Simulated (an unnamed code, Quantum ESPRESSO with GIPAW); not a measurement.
# ZnHLi13O8: NMR lines of the sites in substituted Li6ZnO4, part 2 of 2

The unnamed code and Quantum ESPRESSO with GIPAW; PBE.

So far. Step 2 (Field gradients): ELF in the ac plane at fractional y = 0.499, with atoms of H and Li and O within 0.2 Å of it. It is the smooth field of the valence electrons, not physical close to the nuclei.

## (3) The SCF step for GIPAW

Level of this step: DFT, PBE, plane-wave PAW (pslibrary 1.0.0 recipes), scalar-relativistic, ground state (Quantum ESPRESSO with GIPAW).

The magnetic response is built on the occupied wave functions of its own program, converged tightly since errors pass straight into the currents.

A patched development version of Quantum ESPRESSO. The PAW files were made with ld1.x from the pslibrary 1.0.0 recipes, with GIPAW reconstruction switched on.

Input file scf.in:

```
&control
  calculation = 'scf'
  prefix = 'x'
  outdir = './tmp/'
  pseudo_dir = './'
/
&system
  ibrav = 0
  nat = 23
  ntyp = 4
  ecutwfc = 50
  ecutrho = 330
  nbnd = 50
  nosym = .true.
/
&electrons
  conv_thr = 1.0d-09
  mixing_beta = 0.7
  electron_maxstep = 100
/
ATOMIC_SPECIES
  Zn 65.380 Zn.pbe-dn-kjpaw_psl.1.0.0-gipaw.UPF
  H 1.008 H.pbe-kjpaw_psl.1.0.0-gipaw.UPF
  Li 6.940 Li.pbe-sl-kjpaw_psl.1.0.0-gipaw.UPF
  O 15.999 O.pbe-n-kjpaw_psl.1.0.0-gipaw.UPF
CELL_PARAMETERS angstrom
  6.32762888 -0.00044207 0.04071613
  -0.00044207 6.51768339 0.00002175
  0.02895112 0.00001546 4.61510228
ATOMIC_POSITIONS crystal
  Zn 1.00987943 -0.00089836 0.51020084
  H 0.59457301 0.49890392 0.29336019
  Li 0.47224744 0.49918146 -0.07670458
  Li 0.77089211 0.21771491 1.00069345
  Li 1.00904928 0.49913398 0.96386366
  Li 0.49721999 0.99915760 0.54170609
  Li 0.72940465 0.73830966 0.51917305
  Li 0.29057925 0.28089158 0.49246475
  Li 0.23053248 0.77726144 0.99927402
  Li 0.72951583 0.26000169 0.51905970
  Li 0.77077632 0.78047795 1.00083860
  Li 0.23054816 0.22110198 0.99932373
  Li 0.29063196 0.71730133 0.49238672
  Li 0.50202178 0.99920008 0.03384559
  Li 0.00618582 0.49912671 0.47315365
  O 0.74665446 0.49914879 0.24387909
  O 0.26785731 0.99917268 0.27764692
  O 0.50343871 0.76392850 0.77762858
  O 0.99976226 0.73294897 0.72696881
  O 0.99983076 0.26531214 0.72698005
  O 0.24404293 0.49909581 0.21937175
  O 0.50353242 0.23443775 0.77756560
  O 0.74272263 -0.00083759 0.28208576
K_POINTS automatic
  2 2 2 1 1 1
```

Started as:

```bash
$ mpirun -np 4 pw.x -nk 2 -in scf.in > scf.out
```

Log:

```text
bravais-lattice index     =            0
     lattice parameter (alat)  =      11.9577  a.u.
     unit-cell volume          =    1284.3833 (a.u.)^3
     number of atoms/cell      =           23
     number of atomic types    =            4
     number of electrons       =       100.00
     number of Kohn-Sham states=           50
     kinetic-energy cutoff     =      50.0000  Ry
     charge density cutoff     =     330.0000  Ry
     scf convergence threshold =      1.0E-09
     mixing beta               =       0.7000
     number of iterations used =            8  plain     mixing
     Exchange-correlation= SLA-PW-PBX-PBC
                           (   1   4   3   4   0   0   0)
[...]
Zn               12.00    65.38000     Zn( 1.00)
     H                 1.00     1.00800     H ( 1.00)
     Li                3.00     6.94000     Li( 1.00)
     O                 6.00    15.99900     O ( 1.00)

     No symmetry found
[...]
number of k points=     4
[...]
Dense  grid:   130037 G-vectors     FFT dimensions: (  72,  72,  54)

     Smooth grid:    61347 G-vectors     FFT dimensions: (  54,  60,  40)

     Check: negative core charge=   -0.000004

     Initial potential from superposition of free atoms

     starting charge      99.9364, renormalised to     100.0000
     Starting wfcs are  107 randomized atomic wfcs

     Self-consistent Calculation

     iteration #  1     ecut=    50.00 Ry     beta= 0.70
     Davidson diagonalization with overlap
     ethr =  1.00E-02,  avg # of iterations =  2.0

     total energy              =    -773.12704016 Ry
     estimated scf accuracy    <       4.42762698 Ry

     iteration #  2     ecut=    50.00 Ry     beta= 0.70
     Davidson diagonalization with overlap
     ethr =  4.43E-03,  avg # of iterations =  5.8

     total energy              =    -774.55339005 Ry
     estimated scf accuracy    <       5.54833750 Ry

     iteration #  3     ecut=    50.00 Ry     beta= 0.70
     Davidson diagonalization with overlap
     ethr =  4.43E-03,  avg # of iterations =  2.0

     total energy              =    -774.34649921 Ry
     estimated scf accuracy    <       1.20973540 Ry

     iteration #  4     ecut=    50.00 Ry     beta= 0.70
     Davidson diagonalization with overlap
     ethr =  1.21E-03,  avg # of iterations =  6.0

     total energy              =    -775.70708096 Ry
     estimated scf accuracy    <       1.56497231 Ry

     iteration #  5     ecut=    50.00 Ry     beta= 0.70
     Davidson diagonalization with overlap
     ethr =  1.21E-03,  avg # of iterations =  1.0

     total energy              =    -775.11463562 Ry
     estimated scf accuracy    <       0.95756380 Ry

     iteration #  6     ecut=    50.00 Ry     beta= 0.70
     Davidson diagonalization with overlap
     ethr =  9.58E-04,  avg # of iterations =  4.5

     total energy              =    -775.56396092 Ry
     estimated scf accuracy    <       0.48304185 Ry

[...]
total energy              =    -775.59090360 Ry
[...]
iteration # 33     ecut=    50.00 Ry     beta= 0.70
     Davidson diagonalization with overlap
     ethr =  1.17E-12,  avg # of iterations =  7.2

     total energy              =    -775.59090360 Ry
     estimated scf accuracy    <          1.2E-09 Ry

     iteration # 34     ecut=    50.00 Ry     beta= 0.70
     Davidson diagonalization with overlap
     ethr =  1.17E-12,  avg # of iterations =  1.8

     total energy              =    -775.59090360 Ry
     estimated scf accuracy    <          1.0E-09 Ry

     iteration # 35     ecut=    50.00 Ry     beta= 0.70
     Davidson diagonalization with overlap
     ethr =  1.01E-12,  avg # of iterations =  2.5

     End of self-consistent calculation
     [one-electron energies left out]

!    total energy              =    -775.59090360 Ry
     total all-electron energy =     -4994.763195 Ry
     estimated scf accuracy    <          3.4E-10 Ry

     The total energy is the sum of the following terms:
     one-electron contribution =    -285.32698316 Ry
     hartree contribution      =     183.64119419 Ry
     xc contribution           =    -156.80833671 Ry
     ewald contribution        =    -346.16228917 Ry
     one-center paw contrib.   =    -170.93448874 Ry

     convergence has been achieved in  35 iterations
[...]
JOB DONE.
```

## (4) Magnetic response

Linear response to a magnetic field of long wavelength gives the induced current, and from it the shielding tensor of every atom at once.

Input file nmr.in:

```
&inputgipaw
  job = 'nmr'
  prefix = 'x'
  tmp_dir = './tmp/'
  restart_mode = 'from_scratch'
  verbosity = 'low'
  q_gipaw = 0.01
  spline_ps = .true.
  conv_threshold = 1.0d-12
  use_nmr_macroscopic_shape = .false.
  pawproj(1) = .true.
  pawproj(2) = .true.
  pawproj(3) = .true.
  pawproj(4) = .true.
/
```

Started as:

```bash
$ mpirun -np 4 gipaw.x -in nmr.in > nmr.out
```

Log:

```text
[banner, memory and clock lines left out]
[a note of our patched build left out]

     Parallelizing q-star over 1 images

     IMPORTANT: XC functional enforced from input :
     Exchange-correlation= PBE
                           (   1   4   3   4   0   0   0)
     Any further DFT definition will be discarded
     Please, verify this is what you really want

     Check: negative core charge=   -0.000004
[...]
projs nearly linearly dependent: l=0  n1,n2= 1, 2  s=  0.99968852
[...]
alpha_pv=     86.1076 eV

     spline_ps is .false., expect some extrapolation errors

     q-space interpolation up to    60.00 Rydberg

     GIPAW job: nmr
     NMR macroscopic correction: no
[...]
Computing the magnetic susceptibility     isolve=0    ethr=  0.1000E-11
     Starting from scratch
     k-point #    1 of     4      pool #  1
[...]
End of magnetic susceptibility calculation

     f-sum rule (1st term):
           -75.5730         -0.0001          0.0107
            -0.0001        -75.6409          0.0000
             0.0101          0.0000        -75.6690

     f-sum rule (2nd term):
            -0.8379          0.0000         -0.0079
             0.0000         -0.8496         -0.0000
            -0.0080         -0.0000         -0.8491

     f-sum rule (should be   -76.5991):
           -76.4109         -0.0000          0.0029
            -0.0000        -76.4905          0.0000
             0.0021          0.0000        -76.5181

[... susceptibilities left out ...]
     Contributions to the NMR chemical shifts: -------------------------------

     Macroscopic shape contribution in ppm:                    0.00
             0.0000          0.0000          0.0000
             0.0000          0.0000          0.0000
             0.0000          0.0000          0.0000

     Core contribution in ppm:

     Atom  1  Zn  pos: (  1.012193 -0.000995  0.378609)  core sigma:        2275.73
     Atom  2  H   pos: (  0.595868  0.513837  0.217787)  core sigma:           0.00
     Atom  3  Li  pos: (  0.471852  0.514131 -0.052903)  core sigma:           0.00
     Atom  4  Li  pos: (  0.775439  0.224198  0.734809)  core sigma:           0.00
     Atom  5  Li  pos: (  1.013403  0.514047  0.709481)  core sigma:           0.00
     Atom  6  Li  pos: (  0.499618  1.029113  0.398292)  core sigma:           0.00
     Atom  7  Li  pos: (  0.731713  0.760420  0.383351)  core sigma:           0.00
[...]
Atom 15  Li  pos: (  0.008316  0.514108  0.345132)  core sigma:           0.00
     Atom 16  O   pos: (  0.747720  0.514079  0.182677)  core sigma:         271.07
     Atom 17  O   pos: (  0.269052  1.029144  0.204227)  core sigma:         271.07
     Atom 18  O   pos: (  0.506933  0.786824  0.570399)  core sigma:         271.07
     Atom 19  O   pos: (  1.003016  0.754880  0.536645)  core sigma:         271.07
     Atom 20  O   pos: (  1.003118  0.273207  0.536652)  core sigma:         271.07
     Atom 21  O   pos: (  0.245007  0.514059  0.161569)  core sigma:         271.07
     Atom 22  O   pos: (  0.507063  0.241441  0.570352)  core sigma:         271.07
     Atom 23  O   pos: (  0.743998 -0.000914  0.210516)  core sigma:         271.07

     Bare contribution in ppm:

     Atom  1  Zn  pos: (  1.012193 -0.000995  0.378609)  bare sigma:          35.84
[...]
Atom  2  H   pos: (  0.595868  0.513837  0.217787)  bare sigma:          19.82
[...]
Atom  3  Li  pos: (  0.471852  0.514131 -0.052903)  bare sigma:          11.81
[...]
Atom  4  Li  pos: (  0.775439  0.224198  0.734809)  bare sigma:          11.25
[...]
Atom  5  Li  pos: (  1.013403  0.514047  0.709481)  bare sigma:          11.74
[...]
Atom  6  Li  pos: (  0.499618  1.029113  0.398292)  bare sigma:          11.42
[...]
Atom 19  O   pos: (  1.003016  0.754880  0.536645)  para_lq sigma:        -213.98
[...]
Atom 20  O   pos: (  1.003118  0.273207  0.536652)  para_lq sigma:        -213.99
[...]
Atom 21  O   pos: (  0.245007  0.514059  0.161569)  para_lq sigma:        -215.14
[...]
Atom 22  O   pos: (  0.507063  0.241441  0.570352)  para_lq sigma:        -212.49
[...]
Atom 23  O   pos: (  0.743998 -0.000914  0.210516)  para_lq sigma:        -214.68
[...]
Total NMR chemical shifts in ppm: ---------------------------------------
     (adopting the Simpson convention for anisotropy and asymmetry)-----------

     Atom  1  Zn  pos: (  1.012193 -0.000995  0.378609)  Total sigma:        1309.89
[...]
Zn      1    anisotropy:   -130.99    eta:    0.1662
[...]
Atom  2  H   pos: (  0.595868  0.513837  0.217787)  Total sigma:          20.86
[...]
H       2    anisotropy:     20.23    eta:    0.0501
[...]
Atom  3  Li  pos: (  0.471852  0.514131 -0.052903)  Total sigma:          77.48
[...]
Li      3    anisotropy:     11.40    eta:    0.7383
[...]
Atom  4  Li  pos: (  0.775439  0.224198  0.734809)  Total sigma:          77.52
[...]
Li      4    anisotropy:      7.29    eta:    0.7890
[...]
Atom  5  Li  pos: (  1.013403  0.514047  0.709481)  Total sigma:          77.40
[...]
Li      5    anisotropy:     -7.46    eta:    0.1265
[...]
Atom  6  Li  pos: (  0.499618  1.029113  0.398292)  Total sigma:          76.05
[...]
Li      6    anisotropy:     -1.59    eta:    0.0928
[...]
Atom  7  Li  pos: (  0.731713  0.760420  0.383351)  Total sigma:          77.14
[...]
Li      7    anisotropy:      5.75    eta:    0.4721
[...]
Atom  8  Li  pos: (  0.292807  0.289303  0.361046)  Total sigma:          77.22
[...]
Li      8    anisotropy:      8.54    eta:    0.6659
[...]
Atom  9  Li  pos: (  0.235045  0.800577  0.730299)  Total sigma:          77.33
[...]
Li      9    anisotropy:      5.21    eta:    0.3906
[...]
Atom 10  Li  pos: (  0.731857  0.267756  0.383267)  Total sigma:          77.14
[...]
Atom 11  Li  pos: (  0.775285  0.803852  0.734916)  Total sigma:          77.52
[...]
Atom 12  Li  pos: (  0.235100  0.227725  0.730333)  Total sigma:          77.33
[...]
Atom 13  Li  pos: (  0.292829  0.738812  0.360991)  Total sigma:          77.22
[...]
Atom 14  Li  pos: (  0.502096  1.029155  0.027919)  Total sigma:          76.44
[...]
Li     14    anisotropy:     -2.41    eta:    0.9860
[...]
Atom 15  Li  pos: (  0.008316  0.514108  0.345132)  Total sigma:          76.78
[...]
Li     15    anisotropy:     -4.76    eta:    0.2147
[...]
Atom 16  O   pos: (  0.747720  0.514079  0.182677)  Total sigma:         264.28
[...]
O      16    anisotropy:     42.05    eta:    0.1108
[...]
Atom 17  O   pos: (  0.269052  1.029144  0.204227)  Total sigma:         232.19
[...]
O      17    anisotropy:      5.03    eta:    0.2475
[...]
Atom 18  O   pos: (  0.506933  0.786824  0.570399)  Total sigma:         192.47
[...]
O      18    anisotropy:    -42.53    eta:    0.5822
[...]
Atom 19  O   pos: (  1.003016  0.754880  0.536645)  Total sigma:         224.35
[...]
O      19    anisotropy:     23.73    eta:    0.4644
[...]
Atom 20  O   pos: (  1.003118  0.273207  0.536652)  Total sigma:         224.28
[...]
O      20    anisotropy:     23.81    eta:    0.4707
[...]
Atom 21  O   pos: (  0.245007  0.514059  0.161569)  Total sigma:         185.57
[...]
O      21    anisotropy:    -61.82    eta:    0.3734
[...]
Atom 22  O   pos: (  0.507063  0.241441  0.570352)  Total sigma:         192.46
[...]
O      22    anisotropy:    -42.50    eta:    0.5811
[...]
Atom 23  O   pos: (  0.743998 -0.000914  0.210516)  Total sigma:         225.67
[...]
O      23    anisotropy:    -29.90    eta:    0.0961
[...]
```

This build of gipaw.x prints that it isn't audited and that its numbers are no references by themselves.

The f-sum rule, a check on cutoff and mesh, is missed by at most 0.19 electrons on its diagonal, or 0.008 an atom.

A miss over 0.008 electrons an atom is taken as too large, so these shieldings are not used. Thin k sampling, cutoff and PAW data all enter the sum rule, and none was varied here.

## (5) Sites, surroundings and quadrupolar couplings

The field gradients don't hang on that run, so they can still be read by class. Neighbours count within bond cut-offs, each next neighbour once. C_Q is for 7Li, 2H, 17O and 67Zn.

```
    atom      surroundings                     further  mean bond (Å)  C_Q (MHz)   η_Q
     Zn1             Zn[4]        nearest cations 8 Li          1.988       8.71  0.63
      H2    H of hydroxide        next anion at 2.25 Å          0.986      0.248  0.03
     Li3             Li[4]        nearest cations 9 Li          1.998     -0.439  0.67
Li4 (×2)             Li[4]        nearest cations 5 Li          2.005     -0.249  0.23
     Li5             Li[4]        nearest cations 6 Li          1.939     -0.224  0.47
     Li6             Li[4]        nearest cations 6 Li          1.905     -0.074  0.71
Li7 (×2)             Li[4]  nearest cations 5 Li, 1 Zn          1.967      0.187  0.70
Li8 (×2)             Li[4]  nearest cations 6 Li, 1 Zn          2.016      0.249  0.52
Li9 (×2)             Li[4]        nearest cations 5 Li          1.997     -0.113  0.47
    Li14             Li[4]        nearest cations 6 Li          1.910     -0.107  0.58
    Li15             Li[4]        nearest cations 6 Li          1.926     -0.186  0.36
     O16   O bound to HLi7                           -          1.959      -8.26  0.08
     O17  O bound to Li6Zn                           -          1.969      -2.48  0.32
O18 (×2)    O bound to Li7                           -          1.921       0.78  0.70
O19 (×2)  O bound to Li6Zn                           -          1.971      -2.69  0.12
     O21    O bound to Li7                           -          1.970      -0.88  0.43
     O23  O bound to Li6Zn                           -          1.969      -2.50  0.36
```

## (6) Summary of results

```yaml
7li_li_with_4_neighbours: 13 atoms, mean P_Q 0.21 MHz
2h_h_of_hydroxide: 1 atom, mean P_Q 0.25 MHz
17o_o_bound_to_li7: 3 atoms, mean P_Q 0.86 MHz
17o_o_bound_to_li6zn: 4 atoms, mean P_Q 2.62 MHz
17o_o_bound_to_hli7: 1 atom, mean P_Q 8.27 MHz
67zn_zn_with_4_neighbours: 1 atom, mean P_Q 9.26 MHz
```

What this shows: The shieldings were not obtained, since the f-sum rule is missed by 0.19 electrons; the structure and its quadrupolar couplings stand. The cell shrank by 1.6 % in volume. Not shown: 1 further run without a result: pw.x (a misspelt key) stopped with an error. One random arrangement in a small cell stands for the disorder here; a real sample averages over many. In tests on four oxide crystals this set-up gave field gradients 4 to 9 % above those of a second PAW code at oxygen, and 6 % below at Al in corundum. Shieldings of H without the shape term lie 6.7 ppm below those of a spherical sample. Hydrogen's values are less sure: it is a fixed classical nucleus here, and the bulk susceptibility matters on its narrow scale.

[Banner, clock, file and message-heading lines were taken out of the pw.x and gipaw.x logs.]

[Logs are printed without paths, hosts, clocks, repeated set-up lines and the standing remarks that a program may print on its own settings, such as how far it seeks lower states.]

[Hosts, paths, dates, database ids (printed as entryN), source tags and the programs' standing remarks are cut or masked in the printed files.]

[Where a shifted k mesh is named, it is that of the shielding runs; field gradients and relaxations by the unnamed code can have run on the unshifted mesh.]

[This study's Quantum ESPRESSO runs used a patched development version (8.0dev).]
